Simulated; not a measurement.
Wanted: a high index with no absorption in the visible (onset over 3.2 eV), as computed with an electronic-structure code, PBE, independent particles, without spin-orbit coupling.

Question: Which candidate fits best?
A. RbBr (Fm-3m)
B. PbI2 (P-3m1)
C. As2Pt (Pa-3)
D. PbS (Fm-3m)
E. Bi2Te3 (R-3m)

Answer: A. RbBr: onset 4.36 eV, n(1550 nm) = 1.68, ε∞ 2.82; As2Pt: onset 1.05 eV, n(1550 nm) = 5.56, ε∞ 26.12; PbS: onset 0.57 eV, n(1550 nm) = 4.39, ε∞ 17.87; PbI2: onset 2.57 eV, n(1550 nm) = 2.75, ε∞ 7.33/6.95; Bi2Te3: onset 0.58 eV, n(1550 nm) = 7.91, ε∞ 43.14/41.02. Onset means α over 10⁴ cm⁻¹ along the first axis, or the direct gap if that lies higher, at a semilocal gap, which is as a rule too small; an indirect gap lets a real crystal absorb weakly lower down.

Wall times in the study that this comes from, which may hold more runs than are used here (PBE, cutoff 420 eV), on shared hosts:

| run | formula | atoms | k-mesh | dense mesh | hardware | wall time |
| --- | --- | --- | --- | --- | --- | --- |
| SCF and bands | RbBr | 2 | 6×6×6 | – | 2 threads of Arm Neoverse V2 | 1.7 s |
| SCF and optical response | RbBr | 2 | 6×6×6 | 8×8×8 | 2 threads of Arm Neoverse V2 | 14 s |
| SCF and bands | As2Pt | 12 | 4×4×4 | – | 4 threads of Intel Xeon Platinum 8488C (Sapphire Rapids) | 10 s |
| SCF and optical response | As2Pt | 12 | 4×4×4 | 4×4×4 | 4 threads of Intel Xeon Platinum 8488C (Sapphire Rapids) | 2.6 min |
| SCF and bands | PbS | 2 | 7×7×7 | – | 4 threads of AMD EPYC 9R14 (Zen 4) | 5 s |
| SCF and optical response | PbS | 2 | 7×7×7 | 8×8×8 | 4 threads of AMD EPYC 9R14 (Zen 4) | 3.6 s |
| SCF and bands | PbI2 | 3 | 6×6×4 | – | 4 threads of Intel Xeon Platinum 8488C (Sapphire Rapids) | 3.5 s |
| SCF and optical response | PbI2 | 3 | 6×6×4 | 9×9×5 | 4 threads of Intel Xeon Platinum 8488C (Sapphire Rapids) | 64 s |
| SCF and bands | Bi2Te3 | 5 | 6×6×6 | – | 4 threads of Arm Neoverse V1 | 9.8 s |
| SCF and optical response | Bi2Te3 | 5 | 6×6×6 | 8×8×8 | 4 threads of Arm Neoverse V1 | 14 min |
